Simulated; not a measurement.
# Al2O3 (R-3c): Sr_Al, q = 0

One charge state (0) of a substitutional impurity in Al2O3 (R-3c), run in a cell of 80 host atoms with 1 Al taken out and 1 Sr put in.

Method: plane-wave PAW DFT, PBEsol; relaxation and single points of a defect supercell.

## 1. Starting point

The cell holds 80 atoms: 31 Al, 1 Sr and 48 O. Cell: a = 10.278 Å, b = 10.278 Å, c = 10.278 Å, α = 55.3°, β = 55.3°, γ = 55.3°. It derives from Al2O3 (space group R-3c). Nearest the centre at fractional (0.426, 0.426, 0.426): Sr2 at 0.00 Å, O49 at 1.86 Å, O20 at 1.86 Å, O26 at 1.86 Å, O47 at 1.97 Å, O25 at 1.97 Å, O18 at 1.97 Å, Al1 at 2.66 Å.

Screening for the image-charge correction: ε∞ = (3.29, 3.29, 3.26), ε0 = (9.66, 9.66, 11.75), from a response run on this crystal (DFPT, PBEsol) at that run's own cell.

The cell's shortest repeat is 9.5 Å.

The total moment is held at 1 μB.

## 2. Relaxing the atoms, PBEsol

Random displacements of about 0.05 Å break the site symmetry at the start, so that the relaxation can reach a distorted minimum if there is one. Forces are taken at one point at (¼, ¼, ¼). The electron count is odd, so at least one spin is unpaired; this run locks the moment at 1 μB.

Contents of q0_M1.relax/input.yaml:

```yaml
crystal:
  lattice:
    - [4.77330533, 2.75586912, 8.67524507]
    - [-4.77330533, 2.75586912, 8.67524507]
    - [0.0, -5.51173823, 8.67524507]
  atoms:
    - { symbol: Al, position: [0.3239766, 0.3239766, 0.3239766] }
    - { symbol: Sr, position: [0.4260234, 0.4260234, 0.4260234] }
    - { symbol: Al, position: [0.0739766, 0.0739766, 0.0739766] }
    - { symbol: Al, position: [0.1760234, 0.1760234, 0.1760234] }
    - { symbol: O, position: [0.22208415, 0.02791585, 0.375] }
    - { symbol: O, position: [0.47208415, 0.125, 0.27791585] }
    - { symbol: O, position: [0.02791585, 0.375, 0.22208415] }
    - { symbol: O, position: [0.375, 0.22208415, 0.02791585] }
    - { symbol: O, position: [0.125, 0.27791585, 0.47208415] }
    - { symbol: O, position: [0.27791585, 0.47208415, 0.125] }
    - { symbol: Al, position: [0.3239766, 0.3239766, 0.8239766] }
    - { symbol: Al, position: [0.4260234, 0.4260234, 0.9260234] }
    - { symbol: Al, position: [0.0739766, 0.0739766, 0.5739766] }
    - { symbol: Al, position: [0.1760234, 0.1760234, 0.6760234] }
    - { symbol: O, position: [0.22208415, 0.02791585, 0.875] }
    - { symbol: O, position: [0.47208415, 0.125, 0.77791585] }
    - { symbol: O, position: [0.02791585, 0.375, 0.72208415] }
    - { symbol: O, position: [0.375, 0.22208415, 0.52791585] }
    - { symbol: O, position: [0.125, 0.27791585, 0.97208415] }
    - { symbol: O, position: [0.27791585, 0.47208415, 0.625] }
    - { symbol: Al, position: [0.3239766, 0.8239766, 0.3239766] }
    - { symbol: Al, position: [0.4260234, 0.9260234, 0.4260234] }
    - { symbol: Al, position: [0.0739766, 0.5739766, 0.0739766] }
    - { symbol: Al, position: [0.1760234, 0.6760234, 0.1760234] }
    - { symbol: O, position: [0.22208415, 0.52791585, 0.375] }
    - { symbol: O, position: [0.47208415, 0.625, 0.27791585] }
    - { symbol: O, position: [0.02791585, 0.875, 0.22208415] }
    - { symbol: O, position: [0.375, 0.72208415, 0.02791585] }
    - { symbol: O, position: [0.125, 0.77791585, 0.47208415] }
    - { symbol: O, position: [0.27791585, 0.97208415, 0.125] }
    - { symbol: Al, position: [0.3239766, 0.8239766, 0.8239766] }
    - { symbol: Al, position: [0.4260234, 0.9260234, 0.9260234] }
    - { symbol: Al, position: [0.0739766, 0.5739766, 0.5739766] }
    - { symbol: Al, position: [0.1760234, 0.6760234, 0.6760234] }
    - { symbol: O, position: [0.22208415, 0.52791585, 0.875] }
    - { symbol: O, position: [0.47208415, 0.625, 0.77791585] }
    - { symbol: O, position: [0.02791585, 0.875, 0.72208415] }
    - { symbol: O, position: [0.375, 0.72208415, 0.52791585] }
    - { symbol: O, position: [0.125, 0.77791585, 0.97208415] }
    - { symbol: O, position: [0.27791585, 0.97208415, 0.625] }
    - { symbol: Al, position: [0.8239766, 0.3239766, 0.3239766] }
    - { symbol: Al, position: [0.9260234, 0.4260234, 0.4260234] }
    - { symbol: Al, position: [0.5739766, 0.0739766, 0.0739766] }
    - { symbol: Al, position: [0.6760234, 0.1760234, 0.1760234] }
    - { symbol: O, position: [0.72208415, 0.02791585, 0.375] }
    - { symbol: O, position: [0.97208415, 0.125, 0.27791585] }
    - { symbol: O, position: [0.52791585, 0.375, 0.22208415] }
    - { symbol: O, position: [0.875, 0.22208415, 0.02791585] }
    - { symbol: O, position: [0.625, 0.27791585, 0.47208415] }
    - { symbol: O, position: [0.77791585, 0.47208415, 0.125] }
    - { symbol: Al, position: [0.8239766, 0.3239766, 0.8239766] }
    - { symbol: Al, position: [0.9260234, 0.4260234, 0.9260234] }
    - { symbol: Al, position: [0.5739766, 0.0739766, 0.5739766] }
    - { symbol: Al, position: [0.6760234, 0.1760234, 0.6760234] }
    - { symbol: O, position: [0.72208415, 0.02791585, 0.875] }
    - { symbol: O, position: [0.97208415, 0.125, 0.77791585] }
    - { symbol: O, position: [0.52791585, 0.375, 0.72208415] }
    - { symbol: O, position: [0.875, 0.22208415, 0.52791585] }
    - { symbol: O, position: [0.625, 0.27791585, 0.97208415] }
    - { symbol: O, position: [0.77791585, 0.47208415, 0.625] }
    - { symbol: Al, position: [0.8239766, 0.8239766, 0.3239766] }
    - { symbol: Al, position: [0.9260234, 0.9260234, 0.4260234] }
    - { symbol: Al, position: [0.5739766, 0.5739766, 0.0739766] }
    - { symbol: Al, position: [0.6760234, 0.6760234, 0.1760234] }
    - { symbol: O, position: [0.72208415, 0.52791585, 0.375] }
    - { symbol: O, position: [0.97208415, 0.625, 0.27791585] }
    - { symbol: O, position: [0.52791585, 0.875, 0.22208415] }
    - { symbol: O, position: [0.875, 0.72208415, 0.02791585] }
    - { symbol: O, position: [0.625, 0.77791585, 0.47208415] }
    - { symbol: O, position: [0.77791585, 0.97208415, 0.125] }
    - { symbol: Al, position: [0.8239766, 0.8239766, 0.8239766] }
    - { symbol: Al, position: [0.9260234, 0.9260234, 0.9260234] }
    - { symbol: Al, position: [0.5739766, 0.5739766, 0.5739766] }
    - { symbol: Al, position: [0.6760234, 0.6760234, 0.6760234] }
    - { symbol: O, position: [0.72208415, 0.52791585, 0.875] }
    - { symbol: O, position: [0.97208415, 0.625, 0.77791585] }
    - { symbol: O, position: [0.52791585, 0.875, 0.72208415] }
    - { symbol: O, position: [0.875, 0.72208415, 0.52791585] }
    - { symbol: O, position: [0.625, 0.77791585, 0.97208415] }
    - { symbol: O, position: [0.77791585, 0.97208415, 0.625] }
  host:
    repeats: [2, 2, 2]
    atoms:
      - { symbol: Al, position: [0.6479532, 0.6479532, 0.6479532] }
      - { symbol: Al, position: [0.8520468, 0.8520468, 0.8520468] }
      # ... 8 more atoms of the perfect host
basis:
  ecutwfc: 420
  xc_grid: 2
hamiltonian:
  xc: pbesol
  pseudopotentials: { kind: paw, paw: { folder: soft_1 }, xc_functional: pbe }
kpoints:
  mp_grid: { grid: [1, 1, 1], shift: [0.25, 0.25, 0.25] }
magnetization:
  spin_polarized: true
  initial_magnetization: 1
  spin_locking: { lock_magnetization: hard }
scf:
  occupations: { method: fixed }
  max_iter: 100
output:
  forces: true
  charged_corrections:
    epsilon: [3.29, 3.29, 3.26]
    static_epsilon: [9.66, 9.66, 11.75]
    defect_position: [0.426023, 0.426023, 0.426023]
relax:
  f_tol: 0.02
  max_steps: 80
  random_displacement: { amplitude: 0.05, seed: 2353 }
checkpoint:
  write: "../q0_M1.relax.run"
  compress: false
  write_wavefunctions: true
  write_every: 100000
```

Launch:

```console
$ dft run input.yaml --threads 4 --pin off --max-ram 7536MiB --backend cpu --events-out ev --progress --plain --runs-dir out
```

Numbers of over 12 decimals in the logs are rounded to 6 here.

Log:

```text
[... repeated set-up lines and file paths are left out, and long positions are rounded to six places ...]
Engine: dft, aarch64-unknown-linux-gnu
Pseudopotentials: kind: paw
Pseudopotential: Al, paw, valence charge 3, recommended cutoff 420 eV (normal), soft_1/Al.paw
Pseudopotential: Sr, paw, valence charge 10, recommended cutoff 420 eV (normal), soft_1/Sr.paw
Pseudopotential: O, paw, valence charge 6, recommended cutoff 420 eV (normal), soft_1/O.paw
Functional definition: PBEsol
  exchange = pbesol_x
  correlation = pbesol_c
Crystal: 80 atoms, lattice volume = 684.717 Å³
Basis set: ecut = 420 eV, 13355 PW (Γ), exchange–correlation on 144×144×144 points (8 copies of the dense FFT grid, shifted against one another)
Bands: 276, of which v1, the nominal top of the filled ones, is band 196 counted from 1 (195 counted from 0)
Symmetry: 1 space group operations
k-points: 1
Non-local potential: Al, projectors of the file, l = 0: 2, l = 1: 2, l = 2: 1
Non-local potential: Sr, projectors of the file, l = 0: 3, l = 1: 2, l = 2: 2
Non-local potential: O, projectors of the file, l = 0: 2, l = 1: 2, l = 2: 1
PAW form: soft (Blöchl's): semilocal exchange-correlation on the pseudo side does not see the compensation charge
PAW frozen core: Al, regenerated for the run's functional, and the local potential with it (the file was generated under x = pbe(κ = 0.804, μ = 0.219515), c = pbe(β = 0.066725))
PAW frozen core: Sr, regenerated for the run's functional, and the local potential with it (the file was generated under x = pbe(κ = 0.804, μ = 0.219515), c = pbe(β = 0.066725))
PAW frozen core: O, regenerated for the run's functional, and the local potential with it (the file was generated under x = pbe(κ = 0.804, μ = 0.219515), c = pbe(β = 0.066725))
PAW one-centre angular grid: Al, 110 points (default); XC on 64 Gauss nodes
PAW one-centre angular grid: Sr, 110 points (default); XC on 64 Gauss nodes
PAW one-centre angular grid: O, 110 points (default); XC on 64 Gauss nodes
Initial density: superposition of atomic densities (chi_scale 0.1, normalization cell, long waves kept (reshape's long-wave potential 0.28 eV rms))
Starting moments: Σ|m| = 1 μB on 80 of 80 sites
Initial wavefunctions: pseudopotential atomic-orbital guess
Functional: x = pbesol(κ = 0.804, μ = 0.123457), c = pbesol(β = 0.046)
SCF iter   1: F=—  HF=-46819.342624 eV  |F-HF|=—  |Δ(HF+E_count)|=         —  Δρ=6.04e-2 (↑6.04e-2 ↓5.96e-2)  dr2=1.22e2  dr2_m=8.45e-2  M=1.000 μB ∫|m|=1.009 μB  β_m=0.30  ethr=3.10e-3  ⟨swp⟩=7.0  Hψ=2104  notcnv=0  defer=154
preconditioner: auto → Resta (q_TF=auto, 2.485 Å⁻¹)  ε∞=3.3  [insulator: Δε(μ)=0.012 eV  Ē_g=18.261 eV  n_scr=174 (ndim 8)  ℏωp=28.0 eV  f_vac=0.000  ε∞_Penn≈3.3]
spin=Collinear: Resta preconditioning applied to the charge; magnetization (m = ρ↑ − ρ↓) channel mixes plain (no charge-response kernel on spin).
SCF iter   2: F=—  HF=-46793.569076 eV  |F-HF|=—  |Δ(HF+E_count)|=    2.58e1  Δρ=3.10e-2 (↑3.10e-2 ↓3.06e-2)  dr2=4.06e1  dr2_m=4.38e-2  M=1.000 μB ∫|m|=1.067 μB  β_m=0.46  ethr=3.10e-3  ⟨swp⟩=3.5  Hψ=982  notcnv=0  defer=157
SCF iter   3: F=—  HF=-46783.325265 eV  |F-HF|=—  |Δ(HF+E_count)|=    1.02e1  Δρ=2.10e-2 (↑1.23e-2 ↓2.10e-2)  dr2=4.24e0  dr2_m=4.22e-1  M=1.000 μB ∫|m|=1.219 μB  β_m=0.52  ethr=3.10e-3  ⟨swp⟩=3.0  Hψ=972  notcnv=0  defer=157
SCF iter   4: F=—  HF=-46782.859286 eV  |F-HF|=—  |Δ(HF+E_count)|=   4.66e-1  Δρ=1.77e-2 (↑7.97e-3 ↓1.77e-2)  dr2=3.07e0  dr2_m=3.48e-1  M=1.000 μB ∫|m|=1.142 μB  β_m=0.51  ethr=1.08e-3  ⟨swp⟩=2.0  Hψ=964  notcnv=0  defer=157
SCF iter   5: F=—  HF=-46782.808584 eV  |F-HF|=—  |Δ(HF+E_count)|=   5.07e-2  Δρ=1.19e-2 (↑5.45e-3 ↓1.19e-2)  dr2=1.43e0  dr2_m=1.58e-1  M=1.000 μB ∫|m|=1.114 μB  β_m=0.45  ethr=7.84e-4  ⟨swp⟩=2.0  Hψ=874  notcnv=0  defer=157
SCF iter   6: F=—  HF=-46782.677805 eV  |F-HF|=—  |Δ(HF+E_count)|=   1.31e-1  Δρ=9.32e-3 (↑2.44e-3 ↓9.32e-3)  dr2=7.65e-1  dr2_m=1.12e-1  M=1.000 μB ∫|m|=1.095 μB  β_m=0.57  ethr=3.65e-4  ⟨swp⟩=2.0  Hψ=637  notcnv=0  defer=157
SCF iter   7: F=—  HF=-46782.609962 eV  |F-HF|=—  |Δ(HF+E_count)|=   6.78e-2  Δρ=5.67e-3 (↑8.77e-4 ↓5.67e-3)  dr2=2.50e-1  dr2_m=4.53e-2  M=1.000 μB ∫|m|=1.079 μB  β_m=0.79  ethr=1.96e-4  ⟨swp⟩=2.0  Hψ=486  notcnv=0  defer=157
SCF iter   8: F=—  HF=-46782.590275 eV  |F-HF|=—  |Δ(HF+E_count)|=   1.97e-2  Δρ=3.20e-3 (↑5.09e-4 ↓3.20e-3)  dr2=7.80e-2  dr2_m=1.42e-2  M=1.000 μB ∫|m|=1.072 μB  β_m=0.89  ethr=6.40e-5  ⟨swp⟩=2.0  Hψ=405  notcnv=0  defer=157
SCF iter   9: F=—  HF=-46782.589603 eV  |F-HF|=—  |Δ(HF+E_count)|=   6.71e-4  Δρ=4.25e-3 (↑3.50e-4 ↓4.25e-3)  dr2=1.29e-1  dr2_m=2.80e-2  M=1.000 μB ∫|m|=1.070 μB  β_m=0.92  ethr=1.99e-5  ⟨swp⟩=2.5  Hψ=747  notcnv=0  defer=157
SCF iter  10: F=—  HF=-46782.586022 eV  |F-HF|=—  |Δ(HF+E_count)|=   3.58e-3  Δρ=4.53e-4 (↑3.93e-4 ↓4.53e-4)  dr2=3.48e-3  dr2_m=3.67e-5  M=1.000 μB ∫|m|=1.069 μB  β_m=0.78  ethr=1.99e-5  ⟨swp⟩=2.0  Hψ=573  notcnv=0  defer=157
SCF iter  11: F=—  HF=-46782.586269 eV  |F-HF|=—  |Δ(HF+E_count)|=   2.46e-4  Δρ=1.12e-3 (↑1.48e-4 ↓1.12e-3)  dr2=7.89e-3  dr2_m=2.23e-3  M=1.000 μB ∫|m|=1.071 μB  β_m=0.78  ethr=8.89e-7  ⟨swp⟩=2.5  Hψ=791  notcnv=0  defer=157
[...]
relax step   9: F+E_penalty+E_count = -46792.30629018 eV  Δ(F+E_penalty+E_count) = -1.062e-3 eV  max|allowed force component| = 4.289e-2 eV/Å  Δτ_max = 0.0096 Å  (13 SCF iters, accepted)
relax step  10: F+E_penalty+E_count = -46791.79728376 eV  Δ(F+E_penalty+E_count) = +5.090e-1 eV  max|allowed force component| = 1.144e0 eV/Å  Δτ_max = 0.1951 Å  (10 SCF iters, dr2 threshold 1.19e-6 eV, rejected (line search))
relax step  11: F+E_penalty+E_count = -46792.30684229 eV  Δ(F+E_penalty+E_count) = -5.521e-4 eV  max|allowed force component| = 4.627e-2 eV/Å  Δτ_max = 0.0038 Å  (19 SCF iters, accepted)
relax step  12: F+E_penalty+E_count = -46792.24120661 eV  Δ(F+E_penalty+E_count) = +6.564e-2 eV  max|allowed force component| = 3.780e-1 eV/Å  Δτ_max = 0.0977 Å  (9 SCF iters, dr2 threshold 2.14e-6 eV, rejected (line search))
relax step  13: F+E_penalty+E_count = -46792.30783944 eV  Δ(F+E_penalty+E_count) = -9.972e-4 eV  max|allowed force component| = 4.358e-2 eV/Å  Δτ_max = 0.0066 Å  (16 SCF iters, accepted)
relax step  14: F+E_penalty+E_count = -46792.30153476 eV  Δ(F+E_penalty+E_count) = +6.305e-3 eV  max|allowed force component| = 1.509e-1 eV/Å  Δτ_max = 0.0488 Å  (10 SCF iters, dr2 threshold 1.68e-6 eV, rejected (line search))
relax step  15: F+E_penalty+E_count = -46792.30937850 eV  Δ(F+E_penalty+E_count) = -1.539e-3 eV  max|allowed force component| = 2.090e-2 eV/Å  Δτ_max = 0.0102 Å  (16 SCF iters, accepted)
relax step  16: F+E_penalty+E_count = -46792.30913101 eV  Δ(F+E_penalty+E_count) = +2.475e-4 eV  max|allowed force component| = 6.340e-2 eV/Å  Δτ_max = 0.0244 Å  (11 SCF iters, rejected (line search))
relax step  17: F+E_penalty+E_count = -46792.31046726 eV  Δ(F+E_penalty+E_count) = -1.089e-3 eV  max|allowed force component| = 1.474e-2 eV/Å  Δτ_max = 0.0105 Å  (12 SCF iters, accepted)
relax step  18: F+E_penalty+E_count = -46792.31045841 eV  Δ(F+E_penalty+E_count) = +8.842e-6 eV  max|allowed force component| = 4.034e-2 eV/Å  Δτ_max = 0.0108 Å  (11 SCF iters, rejected (line search))
[...]
relax step  19: F+E_penalty+E_count = -46792.31083564 eV  Δ(F+E_penalty+E_count) = -3.684e-4 eV  max|allowed force component| = 1.485e-2 eV/Å  Δτ_max = 0.0053 Å  (10 SCF iters, accepted)
NSCF: frozen V_eff on 1 k-points
the band table was solved once a step of the walk had ended and its energy, with any forces and stress, was formed, with the checks that follow a solve (2826 applications of the Hamiltonian). They found nothing against the state; [...]
SCF converged after 10 iterations
Stability checked in part: among states of this total moment the steps that led to this state did not find it unstable. No probe was made; neither looks for a lower state of another moment (fixed_total_moment; see scf.lower_state_search)
Magnetization: 1.0000 μB (196.0000 up, 195.0000 down)
Absolute magnetization: 1.0939 μB (∫|ρ↑−ρ↓|, with the PAW one-centre terms)
Spin contamination: 0.0012 ħ² per cell (⟨S²⟩ above its minimum at these occupations)
Per-site moments (μB) at R_I (Å): [(-0.00026868, 0.782697), (0.035237, 0.881380), (-4.8822667184337936e-5, 0.766185), [... 77 left out ...]
Free energy (F): -46792.310836 eV
Harris-Foulkes:  -46792.310836 eV  (|F-HF|=7.86e-10)
Internal energy: -46792.310836 eV  (E = F + TS)
E sigma→0 (E₀):  -46792.310836 eV
Fermi energy:    8.350703 (↑ 8.200148, ↓ 8.350703) eV
--- Per-component energies (eV) ---
  E_band       = 477.820071
  E_kinetic    = 9327.980093
  E_local      = -16088.118487  (includes V_loc(G=0)·N_el)
  E_nonlocal   = 3060.224512
  E_hartree    = 5998.542613
  E_xc         = -4823.936117
  E_vxc        = -5550.166724  (∫ρ·V_xc dr)
  E_paw        = -24365.801176  (= ΣΔE_a)
  E_vpaw       = -2269.222502  (= ΣTr[D̂ρ^β])
  E_aug_tail   = 0.037991  (compensation charges beyond the density's cutoff)
  E_ewald      = -19903.661741
  E_core_change = 2.421479  (= ΣΔE_core)
  E_smearing   = -0.000000  (= −TS)
  E_closure    = -0.000000  (closes the sum)
  Σ components = -46792.310836   (vs F -46792.310836, Δ=0.00e0)
--- Forces (eV/Å), atoms counted from 1 ---
  atom   1  Al    -0.00179160    -0.00135099    -0.00010370
  atom   2  Sr    -0.01485030    -0.00586551     0.00049385
  [... 15 atoms left out ...]
  atom  18  O     -0.00283429     0.00246875    -0.00363846
  [... 1 atom left out ...]
  atom  20  O     -0.00072266    -0.01089046    -0.00051402
  [... 4 atoms left out ...]
  atom  25  O      0.00207316     0.00170975    -0.00150031
  atom  26  O      0.00245942     0.00625986    -0.00053913
  [... 20 atoms left out ...]
  atom  47  O     -0.00016485    -0.00389691     0.00016018
  [... 1 atom left out ...]
  atom  49  O     -0.01036175     0.00683575     0.00040608
  [... 3 atoms left out ...]
  atom  53  Al     0.00027080     0.00384342     0.00367654
  [... 9 atoms left out ...]
  atom  63  Al    -0.00335965    -0.00046151     0.00503419
  [... 17 atoms left out ...]
  max |Σ_I F_I| component: 3.37e-5 eV/Å
--- Band table (eV) ---
  k-point 0 ↑: bands = ["-22.6882", "-11.3784", "-10.9269", "-10.7700", [... 268 left out ...] "20.6764", "20.7746", "20.7831", "20.8771"]
  k-point 0 ↓: bands = ["-22.6445", "-11.3421", "-10.8411", "-10.6436", [... 268 left out ...] "20.6830", "20.7836", "20.7975", "20.8812"]
--- Relaxed structure (19 steps of the walk, 14 accepted, 0 SCFs on fresh bases) ---
  F+E_penalty+E_count = -46792.31083564 eV   max|allowed force component| = 1.485e-2 eV/Å
  atoms:
    - { symbol: Al, position: [0.328069, 0.328273, 0.328250] }
    - { symbol: Sr, position: [0.446536, 0.450276, 0.437315] }
    [... 15 atoms left out ...]
    - { symbol: O, position: [0.378336, 0.208765, 0.530569] }
    [... 1 atom left out ...]
    - { symbol: O, position: [0.235638, 0.470859, 0.670204] }
    [... 4 atoms left out ...]
    - { symbol: O, position: [0.207367, 0.530636, 0.378139] }
    - { symbol: O, position: [0.473964, 0.678300, 0.225296] }
    [... 20 atoms left out ...]
    - { symbol: O, position: [0.530768, 0.378468, 0.206289] }
    [... 1 atom left out ...]
    - { symbol: O, position: [0.669417, 0.232777, 0.476128] }
    [... 3 atoms left out ...]
    - { symbol: Al, position: [0.576043, 0.068061, 0.573899] }
    [... 9 atoms left out ...]
    - { symbol: Al, position: [0.574130, 0.575387, 0.063888] }
    [... 17 atoms left out ...]
```

Wall time 7.8 min (4 threads of Arm Neoverse V1, shared host); peak memory 2.4 GiB; 30 min of CPU time.

The steps of the relaxation:

```tsv
step	energy less that of the first step (eV)	largest force component (eV/Å)
1	0.0000	9.2889
2	-6.9682	3.6738
3	-9.2098	0.9778
4	-9.6691	0.3510
5	-9.7089	0.2177
6	-9.7139	0.1763
7	-9.7191	0.0263
8	-9.7194	0.0212
9	-9.7204	0.0429
10	-9.2114	1.1437
11	-9.7210	0.0463
12	-9.6554	0.3780
13	-9.7220	0.0436
14	-9.7157	0.1509
15	-9.7235	0.0209
16	-9.7233	0.0634
17	-9.7246	0.0147
18	-9.7246	0.0403
19	-9.7250	0.0149
```

Relaxation steps 10, 12, 14, 16, 18 were tried and not accepted.

The atoms that moved most (Å, from the sites as typed, ahead of the random displacement, the mean shift of all atoms taken out):

```tsv
atom	dx	dy	dz	length
O26	-0.246	0.445	0.021	0.509
Sr2	-0.019	0.064	0.485	0.490
O49	0.427	-0.022	0.028	0.428
O20	-0.197	-0.366	0.014	0.416
O47	-0.004	0.107	-0.083	0.136
O25	-0.084	-0.048	-0.078	0.124
O79	-0.004	0.104	-0.061	0.121
Al21	-0.103	0.043	0.044	0.120
```

The largest force component ends at 0.0149 eV/Å, within the tolerance of 0.02 eV/Å. The energy fell by 9.72 eV, counted from the randomly displaced start.

Neighbours of Sr2 at the end:

```tsv
atom	distance (Å)
O26	2.137
O49	2.146
O20	2.151
O47	2.421
O25	2.432
O18	2.466
O65	2.884
O38	2.898
Al63	2.947
```

(Continued in part 2 of 2.)

[Logs are printed without paths, hosts, clocks, repeated set-up lines and the standing remarks that a program may print on its own settings, such as how far it seeks lower states.]

[Hosts, paths, dates, database ids (printed as entryN), source tags and the programs' standing remarks are cut or masked in the printed files.]

[A defect's name tells the site on which it was built; relaxed atoms can leave that site.]

[For some hosts the program warned that the k-mesh of the response run may be too coarse for force constants and the static dielectric constant; such warnings are not shown here.]
